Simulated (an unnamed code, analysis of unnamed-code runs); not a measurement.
## Li2ZnCl4 (Fd-3m):H_i (0), local modes and isotope shifts

Which modes are local to H_i in Li2ZnCl4 (Fd-3m), and how do they shift with mass?

Calculated with the unnamed code; plane-wave PAW DFT, PBEsol; finite-displacement force constants among the atoms nearest to a defect, the others at rest; PAW set soft_1.

## (1) Set-up

The cell holds 57 atoms: 16 Li, 8 Zn, 32 Cl and 1 H. Its edges and angles: a = 10.232 Å, b = 10.232 Å, c = 10.232 Å, α = 90.0°, β = 90.0°, γ = 90.0°. It derives from Li2ZnCl4 (space group Fd-3m). Nearest the centre at fractional (0.314, 0.686, 0.686): H57 at 0.09 Å, Zn22 at 1.62 Å, Cl26 at 1.68 Å, Cl34 at 3.02 Å, Cl50 at 3.02 Å, Cl54 at 3.02 Å, Li12 at 3.48 Å, Li6 at 3.48 Å.

The cell's shortest repeat is 10.2 Å.

## (2) Vibrational modes, charge 0, moment 1

Forces under small displacements give the force constants. A mode that lives on the defect needs only the atoms around it, at up to six displacements each.

The 6 atoms nearest to the defect's light atom are displaced in turn, the others stay at rest.

Contents of phon.q0_M1/input.yaml:

```yaml
crystal:
  lattice:
    - [10.23227833, 0.0, 0.0]
    - [0.0, 10.23227833, 0.0]
    - [0.0, 0.0, 10.23227833]
  atoms:
    - { symbol: Li, position: [0.38180973349, 0.35976091163, 0.61812015458] }
    - { symbol: Li, position: [0.37473380621, 0.87852036383, 0.13071562756] }
    - { symbol: Li, position: [0.87513246109, 0.37574742602, 0.12475435952] }
    - { symbol: Li, position: [0.86918850441, 0.87858652084, 0.62519710631] }
    - { symbol: Li, position: [0.37475385486, 0.13063011791, 0.87864493282] }
    - { symbol: Li, position: [0.38175862373, 0.61801874493, 0.35989219334] }
    - { symbol: Li, position: [0.87517058508, 0.12471184845, 0.37584957543] }
    - { symbol: Li, position: [0.86918535638, 0.62507867701, 0.87865232809] }
    - { symbol: Li, position: [0.12128055066, 0.13064903222, 0.62519549198] }
    - { symbol: Li, position: [0.12127879657, 0.62510488994, 0.1307327697] }
    - { symbol: Li, position: [0.62408672689, 0.12467917884, 0.1247990252] }
    - { symbol: Li, position: [0.64004142738, 0.61806836831, 0.61813964347] }
    - { symbol: Li, position: [0.12401703152, 0.37687143102, 0.87596309135] }
    - { symbol: Li, position: [0.1239805956, 0.87584566076, 0.37696324509] }
    - { symbol: Li, position: [0.62712349658, 0.37274157583, 0.37281606761] }
    - { symbol: Li, position: [0.6229925241, 0.87582399254, 0.87596930107] }
    - { symbol: Zn, position: [-0.0023756808, 0.0022179592, 0.00231474068] }
    - { symbol: Zn, position: [0.0019928457, 0.49944800588, 0.49958586333] }
    - { symbol: Zn, position: [0.50037862604, -0.00216764563, 0.4995493053] }
    - { symbol: Zn, position: [0.50036850413, 0.49947460998, -0.00206574038] }
    - { symbol: Zn, position: [0.24728363024, 0.24750276619, 0.24757936202] }
    - { symbol: Zn, position: [0.22286318323, 0.77693342481, 0.77701673628] }
    - { symbol: Zn, position: [0.75229826599, 0.24751862442, 0.75267116805] }
    - { symbol: Zn, position: [0.75233339144, 0.7525527428, 0.24762407706] }
    - { symbol: Cl, position: [0.37844822719, 0.12147090951, 0.12158440078] }
    - { symbol: Cl, position: [0.40860401669, 0.59122121741, 0.59133155614] }
    - { symbol: Cl, position: [0.87832857295, 0.1215201245, 0.62149248499] }
    - { symbol: Cl, position: [0.87834339117, 0.62139549335, 0.12160335662] }
    - { symbol: Cl, position: [0.37054933884, 0.37403897278, 0.86845922296] }
    - { symbol: Cl, position: [0.37053195047, 0.86835960601, 0.37415128809] }
    - { symbol: Cl, position: [0.87407488114, 0.37126035527, 0.37135208464] }
    - { symbol: Cl, position: [0.86966493246, 0.87357696571, 0.87367869742] }
    - { symbol: Cl, position: [0.38060256933, 0.37183821241, 0.37193139266] }
    - { symbol: Cl, position: [0.37626125456, 0.88997679151, 0.89007781067] }
    - { symbol: Cl, position: [0.87843752042, 0.37878089045, 0.87926578154] }
    - { symbol: Cl, position: [0.87843304007, 0.87918049817, 0.37888833649] }
    - { symbol: Cl, position: [0.37047580711, 0.12336355927, 0.62946248093] }
    - { symbol: Cl, position: [0.37046086444, 0.62936610973, 0.12347242152] }
    - { symbol: Cl, position: [0.86979356917, 0.13003858533, 0.13013936489] }
    - { symbol: Cl, position: [0.87647208623, 0.62936397462, 0.62946883566] }
    - { symbol: Cl, position: [0.13147628971, 0.3740330164, 0.62940961135] }
    - { symbol: Cl, position: [0.12626266602, 0.87357802734, 0.13028547664] }
    - { symbol: Cl, position: [0.62857442675, 0.37126796946, 0.12587062618] }
    - { symbol: Cl, position: [0.62580370307, 0.86838453333, 0.62940453564] }
    - { symbol: Cl, position: [0.12627790846, 0.1301761097, 0.87368747118] }
    - { symbol: Cl, position: [0.13145453506, 0.62929334353, 0.3741473428] }
    - { symbol: Cl, position: [0.62857708793, 0.12577765733, 0.37136366524] }
    - { symbol: Cl, position: [0.6257965868, 0.62931009757, 0.86846686657] }
    - { symbol: Cl, position: [0.1206675077, 0.37878901999, 0.12149453009] }
    - { symbol: Cl, position: [0.10980429782, 0.89004186445, 0.62364541904] }
    - { symbol: Cl, position: [0.62797896298, 0.37186709617, 0.61933482081] }
    - { symbol: Cl, position: [0.62104162223, 0.8791596267, 0.12151277296] }
    - { symbol: Cl, position: [0.12067500889, 0.12140984896, 0.37887963185] }
    - { symbol: Cl, position: [0.10980934679, 0.62355210639, 0.89011745907] }
    - { symbol: Cl, position: [0.62104374828, 0.12139020519, 0.87927993015] }
    - { symbol: Cl, position: [0.62797684359, 0.61923975473, 0.37196268963] }
    - { symbol: H, position: [0.31926551213, 0.68044270381, 0.68052665185] }
  host:
    repeats: [1, 1, 1]
    atoms:
      - { symbol: Li, position: [0.375, 0.375, 0.625] }
      - { symbol: Li, position: [0.375, 0.875, 0.125] }
      # ... 54 more atoms of the perfect host
basis:
  ecutwfc: 420
  xc_grid: 2
hamiltonian:
  xc: pbesol
  pseudopotentials: { kind: paw, paw: { folder: soft_1 }, xc_functional: pbe }
kpoints:
  mp_grid: { grid: [1, 1, 1] }
magnetization:
  spin_polarized: true
  initial_magnetization: 1
  spin_locking: { lock_magnetization: hard }
scf:
  occupations: { method: fermi_dirac, width: 0.01 }
  max_iter: 100
output: {}
checkpoint:
  read: "../q0_M1.relax_smeared.run"
  write: "../phon.q0_M1.run"
  compress: false
  write_wavefunctions: false
  write_every: 100000
phonons:
  supercell: [1, 1, 1]
  displaced_sites: [21, 25, 33, 49, 53, 56]
```

Started as:

```
> dft run input.yaml --threads 4 --pin off --max-ram 7536MiB --backend cpu --events-out ev --progress --plain --runs-dir out
```

Numbers of over 12 decimals in the logs are rounded to 6 here.

Output:

```text
[... repeated set-up lines and file paths are left out, and long positions are rounded to six places ...]
Engine: dft, aarch64-unknown-linux-gnu
Pseudopotentials: kind: paw
Pseudopotential: Li, paw, valence charge 3, recommended cutoff 420 eV (normal), soft_1/Li.paw
Pseudopotential: Zn, paw, valence charge 12, recommended cutoff 420 eV (normal), soft_1/Zn.paw
Pseudopotential: Cl, paw, valence charge 7, recommended cutoff 420 eV (normal), soft_1/Cl.paw
Pseudopotential: H, paw, valence charge 1, recommended cutoff 420 eV (normal), soft_1/H.paw
Functional definition: PBEsol
  exchange = pbesol_x
  correlation = pbesol_c
Crystal: 57 atoms, lattice volume = 1071.315 Å³
Basis set: ecut = 420 eV, 20863 PW (Γ), exchange–correlation on 144×144×144 points (8 copies of the dense FFT grid, shifted against one another)
Bands: 242, of which v1, the nominal top of the filled ones, is band 185 counted from 1 (184 counted from 0)
Symmetry: 1 space group operations
k-points: 1
Non-local potential: Li, projectors of the file, l = 0: 3, l = 1: 2, l = 2: 1
Non-local potential: Zn, projectors of the file, l = 0: 2, l = 1: 2, l = 2: 3, l = 3: 1
Non-local potential: Cl, projectors of the file, l = 0: 2, l = 1: 2, l = 2: 1
Non-local potential: H, projectors of the file, l = 0: 2, l = 1: 1
PAW form: soft (Blöchl's): semilocal exchange-correlation on the pseudo side does not see the compensation charge
PAW frozen core: Zn, regenerated for the run's functional, and the local potential with it (the file was generated under x = pbe(κ = 0.804, μ = 0.219515), c = pbe(β = 0.066725))
PAW frozen core: Cl, regenerated for the run's functional, and the local potential with it (the file was generated under x = pbe(κ = 0.804, μ = 0.219515), c = pbe(β = 0.066725))
PAW one-centre angular grid: Li, 110 points (default); XC on 64 Gauss nodes
PAW one-centre angular grid: Zn, 590 points (default); XC on 64 Gauss nodes
PAW one-centre angular grid: Cl, 110 points (default); XC on 64 Gauss nodes
PAW one-centre angular grid: H, 110 points (default); XC on 64 Gauss nodes
Initial density: read from a saved state, or passed on in memory by an earlier SCF of this step, an earlier step, the calling program or the single point that the run made first
Stability of the state it starts from, as read at its close in the collinear treatment: not read negative (Ritz values of 1 − χ₀K, real part plus size of imaginary part, from 1.1 to 1.3, by its mixing steps under no symmetry); [...]
Starting moments: Σ|m| = 1 μB on 57 of 57 sites; this step starts from the density that it was given
Initial wavefunctions: those read from a saved state, or passed on in memory by an earlier step or the calling program
Functional: x = pbesol(κ = 0.804, μ = 0.123457), c = pbesol(β = 0.046)
iter 1 solved again at ethr=3.55e-12 eV; its pass at ethr=3.10e-3 eV (dr2=1.31e-8 eV) is discarded
SCF iter   1: F=—  HF=-63539.793249 eV  |F-HF|=—  |Δ(HF+E_count)|=         —  Δρ=4.95e-7 (↑4.54e-7 ↓4.95e-7)  dr2=1.31e-8  dr2_m=1.62e-10  M=1.000 μB ∫|m|=1.061 μB  β_m=0.30  ethr=3.55e-12  ⟨swp⟩=2.5  Hψ=1352  notcnv=0
preconditioner: auto → Resta (q_TF=auto, 2.284 Å⁻¹)  ε∞=3.7  [insulator: Δε(μ)=2.027 eV  Ē_g=12.701 eV  σ=0.010 eV  W_gap=1.00  n_scr=202 (ndim 8)  ℏωp=20.8 eV  f_vac=0.012  D(μ)=0.00/eV (n_scr^D=0)  ε∞_Penn≈3.7]
spin=Collinear: Resta preconditioning applied to the charge; magnetization (m = ρ↑ − ρ↓) channel mixes plain (no charge-response kernel on spin).
SCF iter   2: F=—  HF=-63539.793249 eV  |F-HF|=—  |Δ(HF+E_count)|=  4.22e-10  Δρ=3.37e-7 (↑3.37e-7 ↓3.36e-7)  dr2=7.86e-9  dr2_m=8.72e-11  M=1.000 μB ∫|m|=1.061 μB  β_m=0.61  ethr=3.54e-12  ⟨swp⟩=2.0  Hψ=662  notcnv=0
[...]
SCF 33 converged in 4 iterations: F = -63539.793229 eV  dr2 = 3.12e-12
[...]
SCF 34 converged in 9 iterations: F = -63539.793228 eV  dr2 = 2.00e-12
[...]
SCF 35 converged in 4 iterations: F = -63539.793238 eV  dr2 = 2.33e-12
[...]
SCF 36 converged in 9 iterations: F = -63539.793228 eV  dr2 = 1.80e-12
[...]
SCF 37 converged in 4 iterations: F = -63539.793238 eV  dr2 = 2.33e-12
SCF converged after 5 iterations
Stability checked in part: among states of this total moment the steps that led to this state did not find it unstable. No probe was made; neither looks for a lower state of another moment (fixed_total_moment; see scf.lower_state_search)
Magnetization: 1.0000 μB (185.0000 up, 184.0000 down)
Absolute magnetization: 1.0709 μB (∫|ρ↑−ρ↓|, with the PAW one-centre terms)
Spin contamination: 0.0015 ħ² per cell (⟨S²⟩ above its minimum at these occupations)
Per-site moments (μB) at R_I (Å): [(0.00123397, 0.989954), (0.00119585, 1.016859), (0.000152141, 1.036335), [... 54 left out ...]
Free energy (F): -63539.793249 eV
Harris-Foulkes:  -63539.793249 eV  (|F-HF|=2.91e-11)
Internal energy: -63539.793249 eV  (E = F + TS)
E sigma→0 (E₀):  -63539.793249 eV
Fermi energy:    4.761639 (↑ 5.400186, ↓ 3.659218) eV
--- Per-component energies (eV) ---
  E_band       = -2108.137386
  E_kinetic    = 6348.905365
  E_local      = -28128.767662  (includes V_loc(G=0)·N_el)
  E_nonlocal   = 7293.064462
  E_hartree    = 10224.620827
  E_xc         = -4180.002078
  E_vxc        = -4324.180482  (∫ρ·V_xc dr)
  E_paw        = -35790.471059  (= ΣΔE_a)
  E_vpaw       = -3746.404893  (= ΣTr[D̂ρ^β])
  E_aug_tail   = 0.004765  (compensation charges beyond the density's cutoff)
  E_ewald      = -19316.036545
  E_core_change = 8.888677  (= ΣΔE_core)
  E_smearing   = -0.000000  (= −TS)
  E_closure    = 0.000000  (closes the sum)
  Σ components = -63539.793249   (vs F -63539.793249, Δ=0.00e0)
--- Forces (eV/Å), atoms counted from 1 ---
  atom   1  Li    -0.00015986    -0.00012836     0.00002033
  atom   2  Li     0.00014184     0.00035515    -0.00069520
  [... 3 atoms left out ...]
  atom   6  Li     0.00012890     0.00011990    -0.00034570
  [... 5 atoms left out ...]
  atom  12  Li     0.00065914     0.00004985     0.00002739
  [... 9 atoms left out ...]
  atom  22  Zn    -0.00061626     0.00015980     0.00001025
  [... 3 atoms left out ...]
  atom  26  Cl     0.00165153    -0.00196336    -0.00196442
  [... 7 atoms left out ...]
  atom  34  Cl     0.00325190     0.00134492     0.00138106
  [... 9 atoms left out ...]
  atom  44  Cl    -0.00015209    -0.00063270    -0.00001648
  [... 5 atoms left out ...]
  atom  50  Cl    -0.00075078     0.00049885    -0.00237696
  [... 3 atoms left out ...]
  atom  54  Cl    -0.00076030    -0.00252741     0.00075940
  [... 2 atoms left out ...]
  atom  57  H     -0.00131933     0.00154206     0.00153840
  max |Σ_I F_I| component: 1.89e-5 eV/Å
--- Band table (eV) ---
  k-point 0 ↑: bands = ["-40.6883", "-40.6790", "-40.6788", "-40.6786", [... 234 left out ...] "11.9896", "11.9899", "12.0705", "12.0706"]
  k-point 0 ↓: bands = ["-40.6883", "-40.6789", "-40.6787", "-40.6785", [... 234 left out ...] "12.0219", "12.0223", "12.0779", "12.0779"]
--- Phonons: 36 displaced members + reference (amplitude 0.0025 Å, Σ member SCF iterations 245) ---
  symmetry images taken by strict's conditions (phonons.symmetry_images: auto; settled by no image being taken that strict refuses)
  force constants formed among 6 of 57 sites (Zn 21, Cl 25, Cl 33, Cl 49, Cl 53, H 56); the other 51 at rest. The modes move the named sites alone.
  the frequencies, the zero-point energy and the sums are of the block with the acoustic sum rule laid on its rows. Row sums over every site: 3.0e-4 eV/Å² at the most
  transpose residual: 8.5e-5 eV/Å²
  largest component of a force at the reference: 3.3e-3 eV/Å on a named site, 1.3e-3 eV/Å on a site at rest
  frequencies among the named sites at Γ of the cell (cm⁻¹): 82.31 82.35 94.88 131.38 131.42 136.32 148.06 148.93 148.94 154.29 154.33 245.05 261.38 268.83 268.86 420.70 420.82 1468.65
  unstable modes among the named sites: 0
  frequencies as built, with no sum rule (cm⁻¹): 82.31 82.34 94.88 131.38 131.41 136.32 148.06 148.93 148.94 154.28 154.33 245.05 261.38 268.83 268.86 420.70 420.79 1468.62
  zero-point energy: 0.295547 eV/cell   skipped modes (ω ≤ 0): 0
  not written: the harmonic force-constant file, the file of eigenvectors (these modes' are written with the force constants), the density of states and the dispersion, which are of every site
```

Elapsed: 11 min, on 4 threads of Arm Neoverse N1, shared host; peak memory 1.8 GiB; 44 min of CPU time.

Frequencies (cm⁻¹): 82, 82, 95, 131, 131, 136, 148, 149, 149, 154, 154, 245, 261, 269, 269, 421, 421, 1469.

The highest modes, neighbours within 0.3 cm⁻¹ together, with the atoms that hold the largest share of the mass-weighted motion:

```tsv
mode (cm⁻¹)	modes	mostly on	share
1469	1	H57	0.99
421	2	H57	0.91
269	2	Zn22 and 3 Cl	0.93
261	1	4 Cl atoms	1.00
245	1	Cl26	0.67
154	2	Cl26	0.99
149	2	3 Cl atoms	0.99
148	1	3 Cl atoms	0.93
```

Displacements in the mode at 1469 cm⁻¹, the longest set to 1:

```tsv
atom	x	y	z
H57	-0.58	0.58	0.58
```

The same force constants with one atom's mass changed (harmonic; one of equivalent atoms and modes; a selection: the three modes with most weight on each atom were tried, and rows pass where the shift fits the atom's share). 0.113 u is the muon, whose zero-point motion makes the harmonic value poor.

```tsv
atom	mass (u)	new mass (u)	mode (cm⁻¹)	with the new mass (cm⁻¹)	old over new
Cl26	35.450	36.966	245	242	1.015
Cl26	35.450	36.966	154	151	1.021
Cl54	35.450	36.966	136	135	1.007
H57	1.008	0.113	1469	4357	0.337
H57	1.008	2.014	1469	1045	1.405
H57	1.008	2.014	421	321	1.310
H57	1.008	3.016	1469	859	1.710
```

## (3) Results

- atoms displaced: 6
- highest modes: 1469, 421 (2 modes), 269 (2 modes), 261 cm⁻¹
- highest mode lies on: H57, share 0.99

What this shows: The highest mode among the displaced atoms lies at 1469 cm⁻¹, with a share of 0.99 on H57. More than 3 % above the host's highest zone-centre mode (369 cm⁻¹, from a linear-response run of the host's unit cell, which may be at another functional or a lower cutoff, so it is good to some per cent) lie 1469 cm⁻¹ (H57), 421 cm⁻¹ (2 modes, H57). A mode above the host's spectrum can't spread into the crystal, and holding atoms can only lower the highest mode, so that one is local unless the host has higher modes off the zone centre. In the relaxed cell the nearest neighbours of H57 are Cl26 at 1.58 Å, Zn22 at 1.71 Å and Cl54 at 3.09 Å. Whether the electrons beyond those of H⁺ bind to the hydrogen or fill the cell's lowest conduction state wasn't tested here; in the second case these are the modes of H⁺ beside free electrons. Deuterium moves the 1469 cm⁻¹ mode to 1045 cm⁻¹, a ratio of 1.405 against √2 = 1.414 for a hydrogen on a fixed wall. Limits: harmonic modes at zero temperature, the far atoms held, one cell of 57 atoms sampled at the zone centre, and PBEsol's own bond lengths, which move frequencies by a few per cent.

[Logs are printed without paths, hosts, clocks, repeated set-up lines and the standing remarks that a program may print on its own settings, such as how far it seeks lower states.]

[Hosts, paths, dates, database ids (printed as entryN), source tags and the programs' standing remarks are cut or masked in the printed files.]

[For some hosts the program warned that the k-mesh of the response run may be too coarse for force constants and the static dielectric constant; such warnings are not shown here.]
